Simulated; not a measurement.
# SrMoO3 (Pm-3m): following an unstable mode

Aim: this structure of SrMoO3 (Pm-3m) is to be tested for unstable modes, and one is followed downhill.

Program: an electronic-structure code. Level of theory: DFT PBEsol, scalar-relativistic, plane waves, PAW; PAW set soft_1. Results are calculated unless marked as measured.

## 1. Starting point

It takes space group Pm-3m (No. 221, cubic). Conventional cell: a = 3.951 Å, b = 3.951 Å, c = 3.951 Å, α = 90.00°, β = 90.00°, γ = 90.00°. Sr has 12 O at 2.79 Å nearest. Nearest to Mo lie 6 O at 1.98 Å. Nearest to O lie 2 Mo at 1.98 Å and 4 Sr at 2.79 Å. Farther neighbours and most contacts between anions are not listed.

## 2. The dispersion

The cell comes from relaxations at this level that are not shown. Stability and thermal properties need the whole zone. Linear response on a 4×4×4 q mesh gives force constants as far as a supercell of that size would.

input.yaml

```yaml
crystal:
  lattice:
    - [3.9505404181, 0.0, 0.0]
    - [0.0, 3.9505404181, 0.0]
    - [0.0, 0.0, 3.9505404181]
  atoms:
    - { symbol: Sr, position: [0.5, 0.5, 0.5] }
    - { symbol: Mo, position: [0.0, 0.0, 0.0] }
    - { symbol: O, position: [0.5, 0.0, 0.0] }
    - { symbol: O, position: [0.0, 0.5, 0.0] }
    - { symbol: O, position: [0.0, 0.0, 0.5] }
kpoints:
  mp_grid: { grid: [12, 12, 12] }
hamiltonian:
  xc: pbesol
  pseudopotentials: { kind: paw, paw: { folder: soft_1 }, xc_functional: pbe }
scf:
  occupations: { method: methfessel_paxton, width: 0.2 }
output:
  eigenvalues: true
phonons:
  method: dfpt
  qmesh: [4, 4, 4]
  temperatures: { t_max: 1000, t_step: 50 }
  qpath:
    path:
      - [[0.0, 0.0, 0.0], [0.0, 0.5, 0.0], [0.5, 0.5, 0.0], [0.0, 0.0, 0.0], [0.5, 0.5, 0.5], [0.0, 0.5, 0.0]]
      - [[0.5, 0.5, 0.5], [0.5, 0.5, 0.0]]
    npoints: 10
```

Started as:

```console
dft run input.yaml --threads 4 --pin off --max-ram 10240MiB --backend cpu --events-out ev --progress --plain --runs-dir out
```

Numbers of over 12 decimals in the logs are rounded to 6 here.

What it wrote:

```text
Engine: dft, aarch64-unknown-linux-gnu
Pseudopotentials: kind: paw
Pseudopotential: Sr, paw, valence charge 10, recommended cutoff 420 eV (normal), soft_1/Sr.paw
Pseudopotential: Mo, paw, valence charge 14, recommended cutoff 420 eV (normal), soft_1/Mo.paw
Pseudopotential: O, paw, valence charge 6, recommended cutoff 420 eV (normal), soft_1/O.paw
Functional definition: PBEsol
  exchange = pbesol_x
  correlation = pbesol_c
Crystal: 5 atoms, lattice volume = 61.655 Å³
Basis set: ecut = 420 eV, 1213 PW (Γ), exchange–correlation on 54×54×54 points (8 copies of the dense FFT grid, shifted against one another)
Bands: 26, of which v1, the nominal top of the filled ones, is band 21 counted from 1 (20 counted from 0)
Symmetry: 48 space group operations
k-points: 84 of 1728
Non-local potential: Sr, projectors of the file, l = 0: 3, l = 1: 2, l = 2: 2
Non-local potential: Mo, projectors of the file, l = 0: 3, l = 1: 2, l = 2: 2, l = 3: 1
Non-local potential: O, projectors of the file, l = 0: 2, l = 1: 2, l = 2: 1
PAW form: soft (Blöchl's): semilocal exchange-correlation on the pseudo side does not see the compensation charge
PAW frozen core: Sr, regenerated for the run's functional, and the local potential with it (the file was generated under x = pbe(κ = 0.804, μ = 0.219515), c = pbe(β = 0.066725))
PAW frozen core: Mo, regenerated for the run's functional, and the local potential with it (the file was generated under x = pbe(κ = 0.804, μ = 0.219515), c = pbe(β = 0.066725))
PAW frozen core: O, regenerated for the run's functional, and the local potential with it (the file was generated under x = pbe(κ = 0.804, μ = 0.219515), c = pbe(β = 0.066725))
PAW one-centre angular grid: Sr, 110 points (default); XC on 64 Gauss nodes
PAW one-centre angular grid: Mo, 590 points (default); XC on 64 Gauss nodes
PAW one-centre angular grid: O, 110 points (default); XC on 64 Gauss nodes
Initial density: superposition of atomic densities (chi_scale 0.1, normalization cell, long waves kept (reshape's long-wave potential 0.00 eV rms))
Initial wavefunctions: pseudopotential atomic-orbital guess
Functional: x = pbesol(κ = 0.804, μ = 0.123457), c = pbesol(β = 0.046)
SCF iter   1: F=—  HF=-10079.041790 eV  |F-HF|=—  |Δ(HF+E_count)|=         —  Δρ=8.39e-2  dr2=8.18e0  ethr=3.10e-3  ⟨swp⟩=7.2  Hψ=25777  notcnv=0
automatic band count: the SCF goes on with 31 bands, as 26 were too few: the levels above may hold too much charge
preconditioner: auto → Kerker (q_TF=auto, 2.559 Å⁻¹)  [metal: Δε(μ)=0.018 eV  Ē_g=14.827 eV  σ=0.200 eV  W_gap=0.07  n_scr=18 (ndim 8)  ℏωp=26.8 eV  f_vac=0.000  D(μ)=1.97/eV (n_scr^D=18)]
SCF iter   2: F=—  HF=-10077.519985 eV  |F-HF|=—  |Δ(HF+E_count)|=    1.52e0  S|Δr|=    0.00e0  Δρ=3.94e-2  dr2=1.40e0  ethr=3.10e-3  ⟨swp⟩=2.3  Hψ=5570  notcnv=0  defer=177
SCF iter   3: F=—  HF=-10077.162656 eV  |F-HF|=—  |Δ(HF+E_count)|=   3.57e-1  S|Δr|=    0.00e0  Δρ=1.40e-2  dr2=2.06e-1  ethr=3.10e-3  ⟨swp⟩=2.2  Hψ=3988  notcnv=0  defer=212
SCF iter   4: F=—  HF=-10077.096922 eV  |F-HF|=—  |Δ(HF+E_count)|=   6.57e-2  S|Δr|=    0.00e0  Δρ=4.49e-3  dr2=1.47e-2  ethr=4.91e-4  ⟨swp⟩=2.2  Hψ=4492  notcnv=0  defer=230
SCF iter   5: F=—  HF=-10077.093778 eV  |F-HF|=—  |Δ(HF+E_count)|=   3.14e-3  S|Δr|=    0.00e0  Δρ=1.03e-3  dr2=6.75e-4  ethr=3.51e-5  ⟨swp⟩=2.2  Hψ=3714  notcnv=0  defer=230
SCF iter   6: F=—  HF=-10077.093786 eV  |F-HF|=—  |Δ(HF+E_count)|=   8.21e-6  S|Δr|=    0.00e0  Δρ=2.30e-4  dr2=4.66e-5  ethr=1.61e-6  ⟨swp⟩=2.3  Hψ=3508  notcnv=0  defer=230
SCF iter   7: F=—  HF=-10077.093791 eV  |F-HF|=—  |Δ(HF+E_count)|=   4.35e-6  S|Δr|=    0.00e0  Δρ=4.43e-5  dr2=9.55e-7  ethr=1.11e-7  ⟨swp⟩=2.0  Hψ=3722  notcnv=0  defer=229
SCF iter   8: F=—  HF=-10077.093791 eV  |F-HF|=—  |Δ(HF+E_count)|=   5.77e-7  S|Δr|=    0.00e0  Δρ=1.32e-5  dr2=1.86e-7  ethr=2.27e-9  ⟨swp⟩=2.4  Hψ=4027  notcnv=0  defer=229
SCF iter   9: F=—  HF=-10077.093791 eV  |F-HF|=—  |Δ(HF+E_count)|=   1.01e-7  S|Δr|=    0.00e0  Δρ=3.59e-6  dr2=1.60e-8  ethr=4.42e-10  ⟨swp⟩=2.1  Hψ=3375  notcnv=0  defer=229
SCF iter  10: F=—  HF=-10077.093791 eV  |F-HF|=—  |Δ(HF+E_count)|=  7.79e-10  S|Δr|=    0.00e0  Δρ=7.00e-7  dr2=2.07e-10  ethr=3.81e-11  ⟨swp⟩=2.2  Hψ=3430  notcnv=0  defer=229
[...]
SCF 1 converged in 11 iterations: F = -10077.093791 eV  dr2 = 7.22e-12
  greatest PAW one-centre occupation: 0.999 electrons in one spin orbital (limit 2), on the Mo atom at site 1 (counted from 0), in its partial waves of l = 0
Initial density: read from a saved state, or passed on in memory by an earlier SCF of this step, an earlier step, the calling program or the single point that the run made first
iter 1 solved again at ethr=2.38e-6 eV; its pass at ethr=3.10e-3 eV (dr2=9.99e-4 eV) is discarded
SCF iter   1: F=—  HF=-10077.093792 eV  |F-HF|=—  |Δ(HF+E_count)|=         —  Δρ=3.07e-6  dr2=7.20e-9  ethr=2.38e-6  ⟨swp⟩=3.4  Hψ=16791  notcnv=0
eigensolver tolerance schedule: the retry pair's looser diagonalisation over-reported the residual by 138867.73 of it (diagonalisation noise at an unbounded share of the residual, at the tolerance the schedule requests for it); recorded, not acted on — ethr = c·dr2/N_el stays at c = 1.0e-1
preconditioner: auto → Kerker (q_TF=auto, 2.559 Å⁻¹)  [metal: Δε(μ)=0.040 eV  Ē_g=13.119 eV  σ=0.200 eV  W_gap=0.17  n_scr=18 (ndim 8)  ℏωp=26.8 eV  f_vac=0.001  D(μ)=1.93/eV (n_scr^D=18)]
SCF iter   2: F=—  HF=-10077.093791 eV  |F-HF|=—  |Δ(HF+E_count)|=   5.66e-7  S|Δr|=    0.00e0  Δρ=2.44e-6  dr2=3.20e-9  ethr=1.71e-11  ⟨swp⟩=4.9  Hψ=7406  notcnv=0
SCF iter   3: F=—  HF=-10077.093791 eV  |F-HF|=—  |Δ(HF+E_count)|=  6.02e-10  S|Δr|=    0.00e0  Δρ=1.06e-6  dr2=6.43e-10  ethr=7.61e-12  ⟨swp⟩=2.6  Hψ=3186  notcnv=0
SCF iter   4: F=—  HF=-10077.093791 eV  |F-HF|=—  |Δ(HF+E_count)|=  1.35e-10  S|Δr|=    0.00e0  Δρ=5.46e-7  dr2=1.89e-10  ethr=1.53e-12  ⟨swp⟩=1.7  Hψ=2298  notcnv=0
SCF iter   5: F=—  HF=-10077.093791 eV  |F-HF|=—  |Δ(HF+E_count)|=  3.09e-11  S|Δr|=    0.00e0  Δρ=3.20e-7  dr2=7.72e-11  ethr=1.00e-12  ⟨swp⟩=1.0  Hψ=2184  notcnv=0
SCF iter   6: F=—  HF=-10077.093791 eV  |F-HF|=—  |Δ(HF+E_count)|=  7.28e-12  S|Δr|=    0.00e0  Δρ=2.47e-7  dr2=4.61e-11  ethr=1.00e-12  ⟨swp⟩=1.0  Hψ=2184  notcnv=0
SCF iter   7: F=—  HF=-10077.093791 eV  |F-HF|=—  |Δ(HF+E_count)|=  7.28e-12  S|Δr|=    0.00e0  Δρ=1.62e-7  dr2=1.92e-11  ethr=1.00e-12  ⟨swp⟩=1.0  Hψ=2184  notcnv=0
SCF iter   8: F=—  HF=-10077.093791 eV  |F-HF|=—  |Δ(HF+E_count)|=    0.00e0  S|Δr|=    0.00e0  Δρ=1.19e-7  dr2=1.07e-11  ethr=1.00e-12  ⟨swp⟩=2.1  Hψ=3484  notcnv=0
[...]
NSCF: frozen V_eff on 343 k-points
DFPT response loops at q = (0, 0, 0) (fractional): preconditioner auto → Kerker (q_TF=auto, 2.559 Å⁻¹) (partly filled bands, converged f_vac=0.001); β = 1.00, the filter's whole step (`scf.mixing.beta` (0.50) is not read by the response loops under this deck's `scf.mixing.preconditioner`; to damp them name `kerker` or `kerker_dos`, under which they read `scf.mixing.beta`, and type it under 1.00, their step now; both keys bind the ground state too); Broyden in place of MSR1
NSCF: frozen V_eff on 1176 k-points
DFPT response loops at q = (0, 0, 0.25) (fractional): mixed as the last ones told, above
NSCF: frozen V_eff on 686 k-points
DFPT response loops at q = (0, 0, -0.5) (fractional): mixed as the last ones told, above
NSCF: frozen V_eff on 2016 k-points
DFPT response loops at q = (0, 0.25, 0.25) (fractional): mixed as the last ones told, above
NSCF: frozen V_eff on 1176 k-points
DFPT response loops at q = (0, 0.25, -0.5) (fractional): mixed as the last ones told, above
NSCF: frozen V_eff on 686 k-points
DFPT response loops at q = (0, -0.5, -0.5) (fractional): mixed as the last ones told, above
NSCF: frozen V_eff on 3456 k-points
DFPT response loops at q = (0.25, 0.25, 0.25) (fractional): mixed as the last ones told, above
NSCF: frozen V_eff on 2016 k-points
DFPT response loops at q = (0.25, 0.25, -0.5) (fractional): mixed as the last ones told, above
NSCF: frozen V_eff on 1176 k-points
DFPT response loops at q = (0.25, -0.5, -0.5) (fractional): mixed as the last ones told, above
NSCF: frozen V_eff on 686 k-points
DFPT response loops at q = (-0.5, -0.5, -0.5) (fractional): mixed as the last ones told, above
SCF converged after 11 iterations
Stability not checked: this state was not tested for a lower state beside it, because cold or Methfessel-Paxton smearing, or corrected tetrahedra, fill the levels in a way that the test cannot read (fill_not_monotonic; see scf.lower_state_search)
Free energy (F): -10077.093791 eV
Harris-Foulkes:  -10077.093791 eV  (|F-HF|=3.64e-12)
Internal energy: -10077.092911 eV  (E = F + TS)
E sigma→0 (E₀):  -10077.093571 eV
Entropy (-TS):   -0.000881 eV (-0.176 meV/atom)
Fermi energy:    14.114822 eV
Step filling:    the computed levels leave a gap of 0.0015 eV = 0.0 smearing widths at the electron count; against every level under it full and every level over it empty, smearing changes F+E_penalty+E_count by -1.363 meV and its σ→0 estimate by -1.142 meV
--- Per-component energies (eV) ---
  E_band       = -164.553550
  E_kinetic    = 1162.323110
  E_local      = -2625.707563  (includes V_loc(G=0)·N_el)
  E_nonlocal   = 540.979456
  E_hartree    = 869.386818
  E_xc         = -562.481598
  E_vxc        = -648.753066  (∫ρ·V_xc dr)
  E_paw        = -6264.134291  (= ΣΔE_a)
  E_vpaw       = -332.171374  (= ΣTr[D̂ρ^β])
  E_aug_tail   = 0.002284  (compensation charges beyond the density's cutoff)
  E_ewald      = -3197.910638
  E_core_change = 0.449512  (= ΣΔE_core)
  E_smearing   = -0.000881  (= −TS)
  E_closure    = 0.000000  (closes the sum)
  Σ components = -10077.093791   (vs F -10077.093791, Δ=0.00e0)
--- Band table (eV; the first three rows and the last of 84) ---
  k-point 0: bands = [... 17 lower, 10.0971, 10.0971, 10.0971, 12.0138, 12.0138, 12.0138, 15.9209, 15.9209, ... 6 higher]
  k-point 1: bands = [... 17 lower, 9.8303, 10.0428, 10.0428, 12.0270, 12.2597, 12.2597, 15.9241, 16.1590, ... 6 higher]
  k-point 2: bands = [... 17 lower, 9.2739, 9.9603, 9.9603, 12.0635, 12.8329, 12.8329, 15.9279, 16.4692, ... 6 higher]
  k-point 83: bands = [... 17 lower, 10.5920, 10.5920, 10.5920, 15.8986, 15.8986, 15.8986, 17.4618, 17.4618, ... 6 higher]
--- Phonons (Γ-DFPT): 4 representative perturbations + reference (Σ response iterations 12) ---
  ASR residual: 2.817e-4 → 0.000e0 eV/Å²; symmetrization residual: 5.346e-6 eV/Å²
  ASR residual per site (eV/Å²): 2.15e-4 2.78e-4 2.82e-4 2.82e-4 2.82e-4
  Γ frequencies (cm⁻¹): 0.00 0.00 0.00 104.79 104.79 104.79 315.62 315.62 315.62 383.92 383.92 383.92 643.91 643.91 643.91
--- Phonons (arbitrary-q DFPT): 10 irreducible q on the 4×4×4 mesh ---
  q = [0.0000, 0.0000, 0.0000] (star 1, of the zone-centre solve; hermiticity 3.87e-7, symmetrization 1.89e-13): -0.00 -0.00 -0.00 104.79 104.79 104.79 315.62 315.62 315.62 383.92 383.92 383.92 643.91 643.91 643.91
  q = [0.0000, 0.0000, 0.2500] (star 6, 9 solved perturbations in 4536 linear systems a pass and spin channel, the states on 588 of 1728 k-point pairs; hermiticity 3.73e-7, symmetrization 5.43e-14): 62.47 62.47 108.15 108.15 109.19 176.32 308.94 308.94 328.40 371.83 371.83 430.00 638.23 638.23 687.04
  q = [0.0000, 0.0000, -0.5000] (star 3, 9 solved perturbations in 2646 linear systems a pass and spin channel, the states on 343 of 1728 k-point pairs; hermiticity 2.87e-7, symmetrization 7.20e-14): 81.69 81.69 120.83 120.83 134.17 228.49 286.95 286.95 338.26 359.48 359.48 455.99 630.23 630.23 678.45
  q = [0.0000, 0.2500, 0.2500] (star 12, 9 solved perturbations in 7686 linear systems a pass and spin channel, the states on 1008 of 1728 k-point pairs; hermiticity 2.86e-7, symmetrization 1.13e-14): 75.71 82.90 108.40 122.80 164.26 201.07 265.54 308.35 354.44 355.22 390.87 432.70 632.03 683.65 686.66
  q = [0.0000, 0.2500, -0.5000] (star 12, 15 solved perturbations on 588 of 1728 k-point pairs; hermiticity 3.32e-7, symmetrization 6.68e-15): 80.17 90.08 110.86 145.53 169.63 202.50 247.65 292.18 338.40 371.03 382.64 444.46 623.22 677.93 687.28
  q = [0.0000, -0.5000, -0.5000] (star 3, 9 solved perturbations in 2646 linear systems a pass and spin channel, the states on 343 of 1728 k-point pairs; hermiticity 4.54e-7, symmetrization 5.65e-14): 31.48 78.78 96.05 96.05 174.28 232.63 232.63 299.19 299.19 391.99 391.99 416.49 613.42 689.12 701.41
  q = [0.2500, 0.2500, 0.2500] (star 8, 4 solved perturbations in 4536 linear systems a pass and spin channel, the states on 1728 of 1728 k-point pairs; hermiticity 2.17e-7, symmetrization 1.21e-13): 91.49 91.49 99.97 164.34 164.34 231.51 232.45 311.43 311.43 388.58 388.58 431.10 681.38 683.61 683.61
  q = [0.2500, 0.2500, -0.5000] (star 12, 9 solved perturbations in 7686 linear systems a pass and spin channel, the states on 1008 of 1728 k-point pairs; hermiticity 2.29e-7, symmetrization 7.89e-14): 89.13 97.65 108.01 164.51 171.26 173.51 237.08 285.57 306.61 389.58 396.87 436.17 677.21 680.43 688.19
  q = [0.2500, -0.5000, -0.5000] (star 6, 9 solved perturbations in 4536 linear systems a pass and spin channel, the states on 588 of 1728 k-point pairs; hermiticity 4.30e-7, symmetrization 5.19e-14): -10.66 96.07 103.72 103.72 163.99 163.99 240.37 277.04 277.04 407.93 407.93 410.25 678.33 691.66 704.33
  q = [-0.5000, -0.5000, -0.5000] (star 1, 4 solved perturbations in 931 linear systems a pass and spin channel, the states on 343 of 1728 k-point pairs; hermiticity 5.97e-9, symmetrization 3.22e-13): -21.16 -21.16 -21.16 110.55 110.55 110.55 254.29 254.29 254.29 405.35 405.35 405.35 709.79 709.79 714.19
  sum rule: each row above includes the acoustic sum rule's correction from the zone centre's row sums; it moved no ω² by more than (2.19 cm⁻¹)²
  mesh force constants: q→R imaginary residual 9.23e-19; ASR residual 2.817e-4 → 0.000e0 eV/Å²; symmetrization residual 2.487e-14 eV/Å²
  interpolated dispersion: 62 rows × 15 modes
  density of states and harmonic sums: on the 16×16×16 q-mesh, interpolated from the force constants of a 4×4×4 supercell (no non-analytic term)
  largest difference from the sums on the solved wave vectors: F 3.72e-2 eV, S 5.28e-5 and C_V 1.55e-5 eV/K
  zero-point energy: 0.300138 eV/cell   skipped modes (ω ≤ 0): 10, of them read as no rigid motion or as one in doubt: 7 (6.592e-3 modes/cell left out, lowest -21.20 cm⁻¹)   left out of the sums: 4.88e-4 of the cell's modes: C_V's classical limit lies that fraction below 3 k_B per atom; for a crystal, a wire or a layer, F and S can be off by more, and a phonons.interpolated_qmesh denser along its periods is the remedy for the sampling
```

The job ended after 30 min (4 threads of Arm Neoverse V2, shared host; peak memory 5.9 GiB).

Numbers from this step:

- volume per atom: 12.33 Å³
- gap on the k-mesh: 0 eV
- sum-rule residual before enforcement: 2.82e-4 eV/Å²
- lowest frequency on the path: -21.19 cm⁻¹
- point group: m-3m
- highest frequency on the path or at a solved wavevector: 714.2 cm⁻¹
- highest optical mode at the zone centre (no LO-TO term): 643.9 cm⁻¹
- lowest optical zone-centre mode: 104.8 cm⁻¹
- lowest mode on the q mesh (acoustic modes at Γ apart): -21.16 cm⁻¹

Frequencies (cm⁻¹) solved at each irreducible wavevector; negative means imaginary. Frequencies by wavevector, by row:

| q in reciprocal lattice units | star | mode 1 | mode 2 | mode 3 | mode 4 | mode 13 | mode 14 | mode 15 |
| --- | --- | --- | --- | --- | --- | --- | --- | --- |
| 0 0 0 | 1 | 0 | 0 | 0 | 104.8 | 643.9 | 643.9 | 643.9 |
| 0 0 0.25 | 6 | 62.5 | 62.5 | 108.2 | 108.2 | 638.2 | 638.2 | 687 |
| 0 0 -0.5 | 3 | 81.7 | 81.7 | 120.8 | 120.8 | 630.2 | 630.2 | 678.5 |
| 0 0.25 0.25 | 12 | 75.7 | 82.9 | 108.4 | 122.8 | 632 | 683.6 | 686.7 |
| 0 0.25 -0.5 | 12 | 80.2 | 90.1 | 110.9 | 145.5 | 623.2 | 677.9 | 687.3 |
| 0 -0.5 -0.5 | 3 | 31.5 | 78.8 | 96 | 96 | 613.4 | 689.1 | 701.4 |
| 0.25 0.25 0.25 | 8 | 91.5 | 91.5 | 100 | 164.3 | 681.4 | 683.6 | 683.6 |
| 0.25 0.25 -0.5 | 12 | 89.1 | 97.7 | 108 | 164.5 | 677.2 | 680.4 | 688.2 |
| 0.25 -0.5 -0.5 | 6 | -10.7 | 96.1 | 103.7 | 103.7 | 678.3 | 691.7 | 704.3 |
| -0.5 -0.5 -0.5 | 1 | -21.2 | -21.2 | -21.2 | 110.5 | 709.8 | 709.8 | 714.2 |

Interpolated from a 4×4×4 q mesh. The phonon branches at the labelled points (cm⁻¹):

| point | branch 1 | branch 2 | branch 3 | branch 4 | branch 12 | branch 13 | branch 14 | branch 15 |
| --- | --- | --- | --- | --- | --- | --- | --- | --- |
| Γ | 0 | 0 | 0 | 105 | 384 | 644 | 644 | 644 |
| halfway | 62 | 62 | 108 | 108 | 430 | 638 | 638 | 687 |
| X | 82 | 82 | 121 | 121 | 456 | 630 | 630 | 678 |
| halfway | 80 | 90 | 111 | 146 | 444 | 623 | 678 | 687 |
| M | 32 | 79 | 96 | 96 | 416 | 613 | 689 | 701 |
| halfway | 76 | 83 | 108 | 123 | 433 | 632 | 684 | 687 |
| Γ | 0 | 0 | 0 | 105 | 384 | 644 | 644 | 644 |
| halfway | 92 | 92 | 100 | 164 | 431 | 681 | 684 | 684 |
| R | -21 | -21 | -21 | 110 | 405 | 710 | 710 | 714 |
| halfway | 89 | 98 | 108 | 164 | 436 | 677 | 680 | 688 |
| X | 82 | 82 | 121 | 121 | 456 | 630 | 630 | 678 |
| jump to R | -21 | -21 | -21 | 110 | 405 | 710 | 710 | 714 |
| halfway | -11 | 96 | 104 | 104 | 410 | 678 | 692 | 704 |
| M | 32 | 79 | 96 | 96 | 416 | 613 | 689 | 701 |

Symmetry leaves 10 wavevectors to solve. The lowest mode among them, the acoustic zeros apart, lies at q = (-0.5, -0.5, -0.5) and is imaginary, 21.2i cm⁻¹, so the energy falls along it.

[end of part 1 of 2]

[Logs are printed without paths, hosts, clocks, repeated set-up lines and the standing remarks that a program may print on its own settings, such as how far it seeks lower states.]

[Hosts, paths, dates, database ids (printed as entryN), source tags and the programs' standing remarks are cut or masked in the printed files.]
